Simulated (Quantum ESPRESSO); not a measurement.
# ScF3 (Pm-3m): phonons against volume, part 3 of 8

Aim: how the vibrations of ScF3 shift with volume, and the expansion that follows.

Experimental results on record:
- volume expansion coefficient -24 1e-6/K near room temperature (given in “Descriptors for thermal expansion in solids”, 2017, arXiv:1701.03966)

Quantum ESPRESSO 7.5; DFT LDA, scalar-relativistic, plane waves, GBRV ultrasoft pseudopotentials.

So far. Step 2 (A first coarse run): The start is under -2.9 GPa at this level and looks like an insulator or semiconductor on this mesh. Step 3 (Finding the static equilibrium): After the last step pw.x solved the final cell once more on a basis chosen for it, which moves the energy without moving the atoms.

## Step 4: Self-consistent run

A tight ground state at this cell gives the energy and pressure of this member.

The input, scf.in:

```
&control
   calculation = 'scf'
   prefix = 'x'
   outdir = './tmp'
   pseudo_dir = './pseudo'
   tprnfor = .true.
   tstress = .true.
/
&system
   ibrav = 0
   nat = 4
   ntyp = 2
   ecutwfc = 45.0
   ecutrho = 270.0
   occupations = 'fixed'
   nbnd = 18
/
&electrons
   conv_thr = 1.0d-12
   mixing_beta = 0.7
   electron_maxstep = 100
/
ATOMIC_SPECIES
 Sc     44.9559  Sc.upf
 F      18.9984  F.upf
CELL_PARAMETERS angstrom
     3.972860686    0.000000000    0.000000000
     0.000000000    3.972860686    0.000000000
     0.000000000    0.000000000    3.972860686
ATOMIC_POSITIONS crystal
 Sc     0.000000000   0.000000000   0.000000000
 F      0.500000000   0.000000000   0.000000000
 F      0.000000000   0.500000000   0.000000000
 F      0.000000000   0.000000000   0.500000000
K_POINTS automatic
 6 6 6 0 0 0
```

Run with:

```console
$ OMP_NUM_THREADS=1 mpirun -n 8 pw.x -nk 8 -in scf.in > scf.out
```

Log:

```text
[banner, memory and clock lines left out]
Program PWSCF v.7.5

     Message from routine setup:
     using ibrav=0 with symmetry is DISCOURAGED, use correct ibrav instead

     G-vector sticks info

     bravais-lattice index     =            0
     lattice parameter (alat)  =       7.5076  a.u.
     unit-cell volume          =     423.1619 (a.u.)^3
     number of atoms/cell      =            4
     number of atomic types    =            2
     number of electrons       =        32.00
     number of Kohn-Sham states=           18
     kinetic-energy cutoff     =      45.0000  Ry
     charge density cutoff     =     270.0000  Ry
     scf convergence threshold =      1.0E-12
     mixing beta               =       0.7000
     number of iterations used =            8  plain     mixing
     Exchange-correlation=  SLA  PZ   NOGX NOGC
                           (   1   1   0   0   0   0   0)

     celldm(1)=   7.507619  celldm(2)=   0.000000  celldm(3)=   0.000000
     celldm(4)=   0.000000  celldm(5)=   0.000000  celldm(6)=   0.000000

     crystal axes: (cart. coord. in units of alat)
               a(1) = (   1.000000   0.000000   0.000000 )
               a(2) = (   0.000000   1.000000   0.000000 )
               a(3) = (   0.000000   0.000000   1.000000 )

     reciprocal axes: (cart. coord. in units 2 pi/alat)
               b(1) = (  1.000000  0.000000  0.000000 )
               b(2) = (  0.000000  1.000000  0.000000 )
               b(3) = (  0.000000  0.000000  1.000000 )

     PseudoPot. # 1 for Sc read from file:
     ./pseudo/Sc.upf
     Pseudo is Ultrasoft + core correction, Zval = 11.0
     Using radial grid of  849 points,  6 beta functions with:
                l(1) =   0
                l(2) =   0
                l(3) =   1
                l(4) =   1
                l(5) =   2
                l(6) =   2
     Q(r) pseudized with  6 coefficients,  rinner =    1.200   1.200   1.200
                                                       1.200   1.200

     PseudoPot. # 2 for F  read from file:
     ./pseudo/F.upf
     Pseudo is Ultrasoft, Zval =  7.0
     Using radial grid of  799 points,  4 beta functions with:
                l(1) =   0
                l(2) =   0
                l(3) =   1
                l(4) =   1
     Q(r) pseudized with  8 coefficients,  rinner =    0.950   0.950   0.950

     atomic species   valence    mass     pseudopotential
     Sc               11.00    44.95590     Sc( 1.00)
     F                 7.00    18.99840     F ( 1.00)

     48 Sym. Ops., with inversion, found

   Cartesian axes

     site n.     atom                  positions (alat units)
         1        Sc     tau(   1) = (   0.0000000   0.0000000   0.0000000  )
         2        F      tau(   2) = (   0.5000000   0.0000000   0.0000000  )
         3        F      tau(   3) = (   0.0000000   0.5000000   0.0000000  )
         4        F      tau(   4) = (   0.0000000   0.0000000   0.5000000  )

     number of k points=    20
                       cart. coord. in units 2pi/alat
        k(    1) = (   0.0000000   0.0000000   0.0000000), wk =   0.0092593
        k(    2) = (   0.0000000   0.0000000   0.1666667), wk =   0.0555556
        k(    3) = (   0.0000000   0.0000000   0.3333333), wk =   0.0555556
        k(    4) = (   0.0000000   0.0000000  -0.5000000), wk =   0.0277778
        k(    5) = (   0.0000000   0.1666667   0.1666667), wk =   0.1111111
        k(    6) = (   0.0000000   0.1666667   0.3333333), wk =   0.2222222
        k(    7) = (   0.0000000   0.1666667  -0.5000000), wk =   0.1111111
        k(    8) = (   0.0000000   0.3333333   0.3333333), wk =   0.1111111
        k(    9) = (   0.0000000   0.3333333  -0.5000000), wk =   0.1111111
        k(   10) = (   0.0000000  -0.5000000  -0.5000000), wk =   0.0277778
        k(   11) = (   0.1666667   0.1666667   0.1666667), wk =   0.0740741
        k(   12) = (   0.1666667   0.1666667   0.3333333), wk =   0.2222222
        k(   13) = (   0.1666667   0.1666667  -0.5000000), wk =   0.1111111
        k(   14) = (   0.1666667   0.3333333   0.3333333), wk =   0.2222222
        k(   15) = (   0.1666667   0.3333333  -0.5000000), wk =   0.2222222
        k(   16) = (   0.1666667  -0.5000000  -0.5000000), wk =   0.0555556
        k(   17) = (   0.3333333   0.3333333   0.3333333), wk =   0.0740741
        k(   18) = (   0.3333333   0.3333333  -0.5000000), wk =   0.1111111
        k(   19) = (   0.3333333  -0.5000000  -0.5000000), wk =   0.0555556
        k(   20) = (  -0.5000000  -0.5000000  -0.5000000), wk =   0.0092593

     Dense  grid:    31559 G-vectors     FFT dimensions: (  40,  40,  40)

     Smooth grid:    17077 G-vectors     FFT dimensions: (  36,  36,  36)

     Initial potential from superposition of free atoms

     starting charge      31.9980, renormalised to      32.0000
     Starting wfcs are   25 randomized atomic wfcs

     per-process dynamical memory:    25.9 Mb

     Self-consistent Calculation

     iteration #  1     ecut=    45.00 Ry     beta= 0.70
     Davidson diagonalization with overlap
     ethr =  1.00E-02,  avg # of iterations =  1.2

     total energy              =    -240.38725314 Ry
     estimated scf accuracy    <       0.59013725 Ry

     iteration #  2     ecut=    45.00 Ry     beta= 0.70
     Davidson diagonalization with overlap
     ethr =  1.84E-03,  avg # of iterations =  3.9

     total energy              =    -240.45716641 Ry
     estimated scf accuracy    <       0.98215524 Ry

     iteration #  3     ecut=    45.00 Ry     beta= 0.70
     Davidson diagonalization with overlap
     ethr =  1.84E-03,  avg # of iterations =  3.9

     total energy              =    -240.66714862 Ry
     estimated scf accuracy    <       0.00858461 Ry

     iteration #  4     ecut=    45.00 Ry     beta= 0.70
     Davidson diagonalization with overlap
     ethr =  2.68E-05,  avg # of iterations =  3.7

     total energy              =    -240.66924670 Ry
     estimated scf accuracy    <       0.00130257 Ry

     iteration #  5     ecut=    45.00 Ry     beta= 0.70
     Davidson diagonalization with overlap
     ethr =  4.07E-06,  avg # of iterations =  3.8

     total energy              =    -240.66961593 Ry
     estimated scf accuracy    <       0.00007098 Ry

     iteration #  6     ecut=    45.00 Ry     beta= 0.70
     Davidson diagonalization with overlap
     ethr =  2.22E-07,  avg # of iterations =  3.5

     total energy              =    -240.66963282 Ry
     estimated scf accuracy    <       0.00000021 Ry

     iteration #  7     ecut=    45.00 Ry     beta= 0.70
     Davidson diagonalization with overlap
     ethr =  6.49E-10,  avg # of iterations =  3.5

     total energy              =    -240.66963301 Ry
     estimated scf accuracy    <          5.7E-09 Ry

     iteration #  8     ecut=    45.00 Ry     beta= 0.70
     Davidson diagonalization with overlap
     ethr =  1.79E-11,  avg # of iterations =  3.8

     total energy              =    -240.66963301 Ry
     estimated scf accuracy    <          6.7E-10 Ry

     iteration #  9     ecut=    45.00 Ry     beta= 0.70
     Davidson diagonalization with overlap
     ethr =  2.08E-12,  avg # of iterations =  2.0

     total energy              =    -240.66963301 Ry
     estimated scf accuracy    <          2.4E-11 Ry

     iteration # 10     ecut=    45.00 Ry     beta= 0.70
     Davidson diagonalization with overlap
     ethr =  1.00E-13,  avg # of iterations =  3.6

     total energy              =    -240.66963301 Ry
     estimated scf accuracy    <          4.6E-12 Ry

     iteration # 11     ecut=    45.00 Ry     beta= 0.70
     Davidson diagonalization with overlap
     ethr =  1.00E-13,  avg # of iterations =  1.0

     End of self-consistent calculation

          k = 0.0000 0.0000 0.0000 (  2109 PWs)   bands (ev):

   -45.5786 -24.5751 -24.5751 -24.5751 -20.1374 -19.8537 -19.8537  -2.1542
    -2.1542  -2.1542  -1.0258  -1.0258  -1.0258  -0.9505  -0.9505  -0.9505
     5.9511   5.9511

          k = 0.0000 0.0000 0.1667 (  2140 PWs)   bands (ev):

   -45.5771 -24.7175 -24.5737 -24.5737 -20.0752 -19.8522 -19.6501  -2.4429
    -2.1220  -2.1220  -1.2632  -1.1450  -1.1450  -1.0600  -0.9703  -0.9703
     5.9622   6.1961

          k = 0.0000 0.0000 0.3333 (  2156 PWs)   bands (ev):

   -45.5740 -24.9694 -24.5710 -24.5710 -20.0422 -19.8490 -19.1714  -3.1729
    -2.0240  -2.0240  -1.6174  -1.4403  -1.4403  -1.1274  -0.9703  -0.9703
     5.9846   6.6837

          k = 0.0000 0.0000-0.5000 (  2104 PWs)   bands (ev):

   -45.5725 -25.0827 -24.5697 -24.5697 -20.0351 -19.8474 -18.9281  -3.5642
    -1.9194  -1.9194  -1.7283  -1.6383  -1.6383  -1.1605  -0.9685  -0.9685
     5.9960   6.9282

          k = 0.0000 0.1667 0.1667 (  2155 PWs)   bands (ev):

   -45.5756 -24.7176 -24.7144 -24.5724 -19.9992 -19.6994 -19.6118  -2.4503
    -2.3998  -2.0913  -1.5864  -1.1884  -1.1863  -1.1541  -1.0649  -0.9257
     6.1966   6.2169

          k = 0.0000 0.1667 0.3333 (  2157 PWs)   bands (ev):

   -45.5725 -24.9677 -24.7130 -24.5697 -19.9687 -19.6577 -19.1696  -3.1662
    -2.3763  -2.0293  -1.9970  -1.4400  -1.3841  -1.1595  -1.0999  -0.8710
     6.2280   6.6940

          k = 0.0000 0.1667-0.5000 (  2144 PWs)   bands (ev):

   -45.5709 -25.0810 -24.7116 -24.5683 -19.9628 -19.6547 -18.9267  -3.5608
    -2.3009  -2.2397  -1.8947  -1.6322  -1.4614  -1.1550  -1.1003  -0.8680
     6.2390   6.9381

          k = 0.0000 0.3333 0.3333 (  2152 PWs)   bands (ev):

   -45.5694 -24.9657 -24.9631 -24.5670 -19.9439 -19.1903 -19.1480  -3.1624
    -3.1361  -2.5241  -1.9122  -1.4791  -1.3675  -1.3493  -1.3347  -0.6121
     6.7038   6.7246

          k = 0.0000 0.3333-0.5000 (  2148 PWs)   bands (ev):

[...]
6.7245   6.9586

          k = 0.0000-0.5000-0.5000 (  2160 PWs)   bands (ev):

[...]
6.9690   6.9690

          k = 0.1667 0.1667 0.1667 (  2148 PWs)   bands (ev):

[...]
6.4015   6.4390

          k = 0.1667 0.1667 0.3333 (  2166 PWs)   bands (ev):

[...]
6.4467   6.8666

          k = 0.1667 0.1667-0.5000 (  2142 PWs)   bands (ev):

[...]
6.4579   7.0978

          k = 0.1667 0.3333 0.3333 (  2154 PWs)   bands (ev):

[...]
6.8851   6.9109

          k = 0.1667 0.3333-0.5000 (  2160 PWs)   bands (ev):

[...]
6.9085   7.1300

          k = 0.1667-0.5000-0.5000 (  2164 PWs)   bands (ev):

[...]
7.1408   7.1408

          k = 0.3333 0.3333 0.3333 (  2151 PWs)   bands (ev):

   -45.5648 -24.9621 -24.9583 -24.9583 -19.2158 -19.1437 -19.1437  -3.1476
    -3.1183  -3.1183  -2.5351  -2.4478  -2.4478  -0.6512  -0.6512  -0.5685
     7.2621   7.3040

          k = 0.3333 0.3333-0.5000 (  2178 PWs)   bands (ev):

   -45.5633 -25.0725 -24.9592 -24.9567 -19.1903 -19.1423 -18.9196  -3.5453
    -3.1255  -3.1084  -2.6907  -2.6195  -2.4642  -0.6226  -0.5666  -0.5005
     7.3006   7.4820

          k = 0.3333-0.5000-0.5000 (  2160 PWs)   bands (ev):

   -45.5617 -25.0708 -25.0708 -24.9563 -19.1649 -18.9182 -18.9182  -3.5626
    -3.5207  -3.1070  -2.8320  -2.6408  -2.6408  -0.5323  -0.5323  -0.4083
     7.5087   7.5087

          k =-0.5000-0.5000-0.5000 (  2176 PWs)   bands (ev):

   -45.5602 -25.0691 -25.0691 -25.0691 -18.9168 -18.9168 -18.9168  -3.5773
    -3.5187  -3.5187  -2.8171  -2.8171  -2.8171  -0.4070  -0.4070  -0.4070
     7.7049   7.7049

     highest occupied, lowest unoccupied level (ev):    -0.4070    5.9511

!    total energy              =    -240.66963301 Ry
     estimated scf accuracy    <          9.7E-13 Ry

     The total energy is the sum of the following terms:
     one-electron contribution =    -163.44023910 Ry
     hartree contribution      =      93.48547969 Ry
     xc contribution           =     -40.71655749 Ry
     ewald contribution        =    -129.99831612 Ry

     convergence has been achieved in  11 iterations

     Forces acting on atoms (cartesian axes, Ry/au):

     atom    1 type  1   force =     0.00000000    0.00000000    0.00000000
     atom    2 type  2   force =     0.00000000    0.00000000    0.00000000
     atom    3 type  2   force =     0.00000000    0.00000000    0.00000000
     atom    4 type  2   force =     0.00000000    0.00000000    0.00000000

     Total force =     0.000000     Total SCF correction =     0.000000

     Computing stress (Cartesian axis) and pressure

          total   stress  (Ry/bohr**3)                   (kbar)     P=       -0.14
  -0.00000093   0.00000000   0.00000000           -0.14        0.00        0.00
   0.00000000  -0.00000093   0.00000000            0.00       -0.14        0.00
   0.00000000   0.00000000  -0.00000093            0.00        0.00       -0.14

     XML data file, charge density, pseudopotentials, collected wavefunctions
```

Wall time 6.1 s (8 MPI ranks of Intel Xeon at 2.70GHz, shared host); 46 s of CPU time.

On a basis chosen for the relaxed cell the pressure is -0.014 GPa, small enough for phonons.

(Continued in part 4 of 8.)

[Logs are printed without paths, hosts, clocks, repeated set-up lines and the standing remarks that a program may print on its own settings, such as how far it seeks lower states.]

[Hosts, paths, dates, database ids (printed as entryN), source tags and the programs' standing remarks are cut or masked in the printed files.]

[A step with changed settings may run another functional than the one named; its input shows which.]

[Pressures of single members of a volume series are the stress at the run's cutoff; with an incomplete basis they can lie off −dE/dV of the same runs, and they are not shown converged.]
